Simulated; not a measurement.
# K2LiAlF6 (Fm-3m): the host for defect calculations, part 3 of 3

Aim: the runs on the perfect crystal K2LiAlF6 (Fm-3m) that a defect calculation needs first.

Plane-wave PAW DFT, PBEsol; relaxation of the host's cell and atoms; PAW set soft_1 (the session's first sound run).

So far. Step 3 (Dielectric tensors of the host): The electronic dielectric tensor is isotropic, 2.12. The static dielectric tensor is isotropic, 7.86.

### 7. Defect free supercell relaxed from displaced atoms

This step: plane-wave PAW DFT, PBEsol; relaxation of the defect-free supercell from random displacements, a test of the host's stability; PAW set soft_1.

pristine.rattled/input.yaml reads:

```yaml
crystal:
  lattice:
    - [7.8353672262, 0.0, 0.0]
    - [0.0, 7.8353672262, 0.0]
    - [0.0, 0.0, 7.8353672262]
  atoms:
    - { symbol: K, position: [0.25, 0.25, 0.75] }
    - { symbol: K, position: [0.25, 0.75, 0.25] }
    - { symbol: K, position: [0.75, 0.25, 0.25] }
    - { symbol: K, position: [0.75, 0.75, 0.75] }
    - { symbol: K, position: [0.25, 0.25, 0.25] }
    - { symbol: K, position: [0.25, 0.75, 0.75] }
    - { symbol: K, position: [0.75, 0.25, 0.75] }
    - { symbol: K, position: [0.75, 0.75, 0.25] }
    - { symbol: Li, position: [0.0, 0.0, 0.5] }
    - { symbol: Li, position: [0.0, 0.5, 0.0] }
    - { symbol: Li, position: [0.5, 0.0, 0.0] }
    - { symbol: Li, position: [0.5, 0.5, 0.5] }
    - { symbol: Al, position: [0.0, 0.0, 0.0] }
    - { symbol: Al, position: [0.0, 0.5, 0.5] }
    - { symbol: Al, position: [0.5, 0.0, 0.5] }
    - { symbol: Al, position: [0.5, 0.5, 0.0] }
    - { symbol: F, position: [0.2330799628, 0.0, 0.0] }
    - { symbol: F, position: [0.2330799628, 0.5, 0.5] }
    - { symbol: F, position: [0.7330799628, 0.0, 0.5] }
    - { symbol: F, position: [0.7330799628, 0.5, 0.0] }
    - { symbol: F, position: [0.0, 0.0, 0.2330799628] }
    - { symbol: F, position: [0.0, 0.5, 0.7330799628] }
    - { symbol: F, position: [0.5, 0.0, 0.7330799628] }
    - { symbol: F, position: [0.5, 0.5, 0.2330799628] }
    - { symbol: F, position: [0.2669200372, 0.0, 0.5] }
    - { symbol: F, position: [0.2669200372, 0.5, 0.0] }
    - { symbol: F, position: [0.7669200372, 0.0, 0.0] }
    - { symbol: F, position: [0.7669200372, 0.5, 0.5] }
    - { symbol: F, position: [0.0, 0.2330799628, 0.0] }
    - { symbol: F, position: [0.0, 0.7330799628, 0.5] }
    - { symbol: F, position: [0.5, 0.2330799628, 0.5] }
    - { symbol: F, position: [0.5, 0.7330799628, 0.0] }
    - { symbol: F, position: [0.0, 0.2669200372, 0.5] }
    - { symbol: F, position: [0.0, 0.7669200372, 0.0] }
    - { symbol: F, position: [0.5, 0.2669200372, 0.0] }
    - { symbol: F, position: [0.5, 0.7669200372, 0.5] }
    - { symbol: F, position: [0.0, 0.0, 0.7669200372] }
    - { symbol: F, position: [0.0, 0.5, 0.2669200372] }
    - { symbol: F, position: [0.5, 0.0, 0.2669200372] }
    - { symbol: F, position: [0.5, 0.5, 0.7669200372] }
basis:
  ecutwfc: 420
  xc_grid: 2
hamiltonian:
  xc: pbesol
  pseudopotentials: { kind: paw, paw: { folder: soft_1 }, xc_functional: pbe }
kpoints:
  mp_grid: { grid: [1, 1, 1], shift: [0.25, 0.25, 0.25] }
scf:
  occupations: { method: fermi_dirac, width: 0.01 }
  max_iter: 80
output:
  forces: true
relax:
  f_tol: 0.01
  max_steps: 120
  random_displacement: { amplitude: 0.08, seed: 5324 }
checkpoint:
  write: "../pristine.rattled.run"
  compress: false
  write_wavefunctions: false
  write_every: 100000
```

On the command line:

```
$ dft run input.yaml --threads 8 --pin off --max-ram 15073MiB --backend cpu --events-out ev --progress --plain --runs-dir out
```

Numbers of over 12 decimals in the logs are rounded to 6 here.

What it wrote:

```text
[...]
Crystal: 40 atoms, lattice volume = 481.037 Å³
Basis set: ecut = 420 eV, 9435 PW (Γ), exchange–correlation on 108×108×108 points (8 copies of the dense FFT grid, shifted against one another)
Bands: 172, of which v1, the nominal top of the filled ones, is band 132 counted from 1 (131 counted from 0)
Symmetry: 1 space group operations
k-points: 1
[...]
SCF iter   1: F=—  HF=-34332.544237 eV  |F-HF|=—  |Δ(HF+E_count)|=         —  Δρ=1.04e-1  dr2=5.69e1  ethr=3.10e-3  ⟨swp⟩=7.0  Hψ=807  notcnv=0  defer=12
[...]
SCF iter  10: F=-34310.285041 eV  HF=-34310.285041 eV  |F-HF|=7.70e-8  |Δ(HF+E_count)|=   4.49e-7  Δρ=5.35e-6  dr2=1.68e-7  ethr=9.47e-10  ⟨swp⟩=4.0  Hψ=449  notcnv=0
SCF 1 converged in 10 iterations: F = -34310.285041 eV  dr2 = 1.68e-7
[...]
relax step   1: F+E_penalty+E_count = -34310.28504099 eV  Δ(F+E_penalty+E_count) = +0.000e0 eV  max|allowed force component| = 2.152e0 eV/Å  Δτ_max = 0.0000 Å  (10 SCF iters, dr2 threshold 2.50e-6 eV, accepted)
[...]
relax step   2: F+E_penalty+E_count = -34310.86703068 eV  Δ(F+E_penalty+E_count) = -5.820e-1 eV  max|allowed force component| = 1.517e0 eV/Å  Δτ_max = 0.1217 Å  (6 SCF iters, dr2 threshold 1.00e-4 eV, accepted)
relax step   3: F+E_penalty+E_count = -34311.15467581 eV  Δ(F+E_penalty+E_count) = -2.876e-1 eV  max|allowed force component| = 2.689e-2 eV/Å  Δτ_max = 0.0873 Å  (6 SCF iters, dr2 threshold 1.00e-4 eV, accepted)
relax step   4: F+E_penalty+E_count = -34311.15467922 eV  Δ(F+E_penalty+E_count) = -3.409e-6 eV  max|allowed force component| = 2.681e-2 eV/Å  Δτ_max = 0.0000 Å  (4 SCF iters, accepted)
SCF iter   1: F=—  HF=-34311.158854 eV  |F-HF|=—  |Δ(HF+E_count)|=         —  Δρ=7.50e-4  dr2=2.04e-3  ethr=1.08e-5  ⟨swp⟩=3.0  Hψ=316  notcnv=0  defer=36
[...]
SCF iter   6: F=-34311.155376 eV  HF=-34311.155376 eV  |F-HF|=5.54e-9  |Δ(HF+E_count)|=   3.60e-7  Δρ=3.15e-6  dr2=2.20e-8  ethr=3.79e-11  ⟨swp⟩=4.0  Hψ=504  notcnv=0
SCF 5 converged in 6 iterations: F = -34311.155376 eV  dr2 = 2.20e-8
relax step   5: F+E_penalty+E_count = -34311.15537559 eV  Δ(F+E_penalty+E_count) = -6.964e-4 eV  max|allowed force component| = 1.274e-3 eV/Å  Δτ_max = 0.0121 Å  (6 SCF iters, accepted)
SCF converged after 6 iterations
Free energy (F): -34311.155376 eV
[...]
Internal energy: -34311.155376 eV  (E = F + TS)
E sigma→0 (E₀):  -34311.155376 eV
Fermi energy:    6.396554 eV
[...]
--- Forces (eV/Å), atoms counted from 1 ---
  atom   1  K      0.00063352     0.00060004     0.00125065
  atom   2  K      0.00005953     0.00067728     0.00078502
  atom   3  K      0.00075300     0.00116553     0.00109638
  atom   4  K      0.00007778     0.00111943     0.00087410
  atom   5  K     -0.00099046    -0.00055931    -0.00112772
  atom   6  K     -0.00014405    -0.00062409    -0.00081803
  atom   7  K     -0.00073703    -0.00124691    -0.00127030
  atom   8  K     -0.00021246    -0.00106570    -0.00111002
  atom   9  Li     0.00056527    -0.00027988    -0.00044360
  atom  10  Li    -0.00063500     0.00078487    -0.00069878
  atom  11  Li     0.00028584    -0.00026534     0.00098798
  atom  12  Li    -0.00030063    -0.00029385     0.00030353
  atom  13  Al    -0.00018991    -0.00070209    -0.00014496
  atom  14  Al     0.00005067     0.00022212    -0.00045654
  atom  15  Al     0.00001391    -0.00005462    -0.00055913
  atom  16  Al    -0.00004593     0.00030798    -0.00029384
  atom  17  F     -0.00022654    -0.00003627     0.00011340
  atom  18  F      0.00029305     0.00027812     0.00045592
  atom  19  F     -0.00010767    -0.00001240    -0.00032047
  atom  20  F     -0.00035639    -0.00026772    -0.00020566
  atom  21  F      0.00022142    -0.00013963     0.00005707
  atom  22  F     -0.00031583     0.00041057     0.00042897
  atom  23  F     -0.00020728    -0.00039373    -0.00035461
  atom  24  F     -0.00039752     0.00014433    -0.00030178
  atom  25  F     -0.00008977    -0.00026956     0.00005056
  atom  26  F      0.00028402    -0.00017765    -0.00011648
  atom  27  F      0.00036329     0.00014369     0.00044219
  atom  28  F      0.00006844     0.00020134     0.00032332
  atom  29  F     -0.00023560     0.00002406     0.00032938
  atom  30  F      0.00017183    -0.00016881     0.00040865
  atom  31  F      0.00015596    -0.00019220    -0.00042894
  atom  32  F      0.00026841    -0.00024828     0.00020015
  atom  33  F      0.00053615     0.00050482     0.00030257
  atom  34  F     -0.00017124     0.00005730    -0.00011417
  atom  35  F      0.00032976    -0.00014391     0.00010732
  atom  36  F      0.00041530     0.00039488    -0.00036952
  atom  37  F      0.00001409     0.00009167     0.00060738
  atom  38  F      0.00002172     0.00050520     0.00028443
  atom  39  F     -0.00021969    -0.00045448    -0.00023616
  atom  40  F     -0.00003477     0.00006300     0.00009625
  max |Σ_I F_I| component: 1.35e-4 eV/Å
--- Relaxed structure (5 steps of the walk, 5 accepted, 0 SCFs on fresh bases) ---
  F+E_penalty+E_count = -34311.15537559 eV   max|allowed force component| = 1.274e-3 eV/Å
  atoms:
    - { symbol: K, position: [0.250739, 0.248491, 0.748218] }
    - { symbol: K, position: [0.250769, 0.748492, 0.248270] }
    - { symbol: K, position: [0.750713, 0.248410, 0.248227] }
    - { symbol: K, position: [0.750793, 0.748410, 0.748269] }
    - { symbol: K, position: [0.250709, 0.248351, 0.248220] }
    - { symbol: K, position: [0.250622, 0.748358, 0.748178] }
    - { symbol: K, position: [0.750677, 0.248444, 0.748228] }
    - { symbol: K, position: [0.750649, 0.748432, 0.248191] }
    - { symbol: Li, position: [0.000635, -0.001530, 0.498275] }
    - { symbol: Li, position: [0.000781, 0.498347, -0.001654] }
    - { symbol: Li, position: [0.500668, -0.001562, -0.001923] }
    - { symbol: Li, position: [0.500749, 0.498443, 0.498194] }
    - { symbol: Al, position: [0.000718, -0.001565, -0.001796] }
    - { symbol: Al, position: [0.000689, 0.498393, 0.498176] }
    - { symbol: Al, position: [0.500713, -0.001569, 0.498281] }
    - { symbol: Al, position: [0.500700, 0.498437, -0.001762] }
    - { symbol: F, position: [0.233800, -0.001552, -0.001784] }
    - { symbol: F, position: [0.233766, 0.498390, 0.498164] }
    - { symbol: F, position: [0.733793, -0.001580, 0.498302] }
    - { symbol: F, position: [0.733782, 0.498448, -0.001754] }
    - { symbol: F, position: [0.000700, -0.001539, 0.231281] }
    - { symbol: F, position: [0.000727, 0.498400, 0.731251] }
    - { symbol: F, position: [0.500716, -0.001553, 0.731360] }
    - { symbol: F, position: [0.500729, 0.498439, 0.231320] }
    - { symbol: F, position: [0.267636, -0.001562, 0.498250] }
    - { symbol: F, position: [0.267615, 0.498426, -0.001753] }
    - { symbol: F, position: [0.767634, -0.001577, -0.001835] }
    - { symbol: F, position: [0.767610, 0.498403, 0.498176] }
    - { symbol: F, position: [0.000736, 0.231514, -0.001806] }
    - { symbol: F, position: [0.000701, 0.731476, 0.498169] }
    - { symbol: F, position: [0.500733, 0.231513, 0.498294] }
    - { symbol: F, position: [0.500693, 0.731517, -0.001766] }
    - { symbol: F, position: [0.000648, 0.265308, 0.498177] }
    - { symbol: F, position: [0.000722, 0.765356, -0.001781] }
    - { symbol: F, position: [0.500678, 0.265359, -0.001782] }
    - { symbol: F, position: [0.500680, 0.765345, 0.498273] }
    - { symbol: F, position: [0.000716, -0.001591, 0.765116] }
    - { symbol: F, position: [0.000679, 0.498360, 0.265094] }
    - { symbol: F, position: [0.500727, -0.001564, 0.265201] }
    - { symbol: F, position: [0.500686, 0.498428, 0.765156] }
```

Elapsed: 14 s, on 8 threads of Arm Neoverse N1, shared host; peak memory 0.78 GiB.

Relaxation path:

```
step  energy less that of the first step (eV)  largest force component (eV/Å)
   1                                   0.0000                          2.1518
   2                                  -0.5820                          1.5168
   3                                  -0.8696                          0.0269
   4                                  -0.8696                          0.0268
   5                                  -0.8703                          0.0013
```

The relaxation ends 22 meV an atom lower than the displaced start, with a largest force component of 0.0013 eV/Å.

### 8. Outcome

| Item | Value |
| --- | --- |
| primitive cell vectors, lengths | 5.540, 5.540, 5.540 Å |
| electronic dielectric constant | 2.12 |
| static dielectric constant | 7.86 |
| gap on the k-mesh of the response run (PBEsol) | 7.69 eV |
| supercell relaxed in its symmetry less the displaced and relaxed one | 0.000 eV |
| energy an atom at one point at (¼, ¼, ¼) less that on the dense mesh | 0.000 eV |

What this shows: Step 7: The energy fell by 0.870 eV from the randomly displaced start; the atoms end within 0.005 Å of the sites as typed, once the mean shift is taken out. The displaced cell ends within 0.01 eV of the symmetric one relaxed in its symmetry, so no lower structure shows in this supercell. The k-mesh can miss the band edges, so this gap is an upper bound at this level. All at zero temperature.

[Logs are printed without paths, hosts, clocks, repeated set-up lines and the standing remarks that a program may print on its own settings, such as how far it seeks lower states.]

[Hosts, paths, dates, database ids (printed as entryN), source tags and the programs' standing remarks are cut or masked in the printed files.]

[Runs of the host that timed out are not shown.]

[For some hosts the program warned that the k-mesh of the response run may be too coarse for force constants and the static dielectric constant; such warnings are not always shown.]
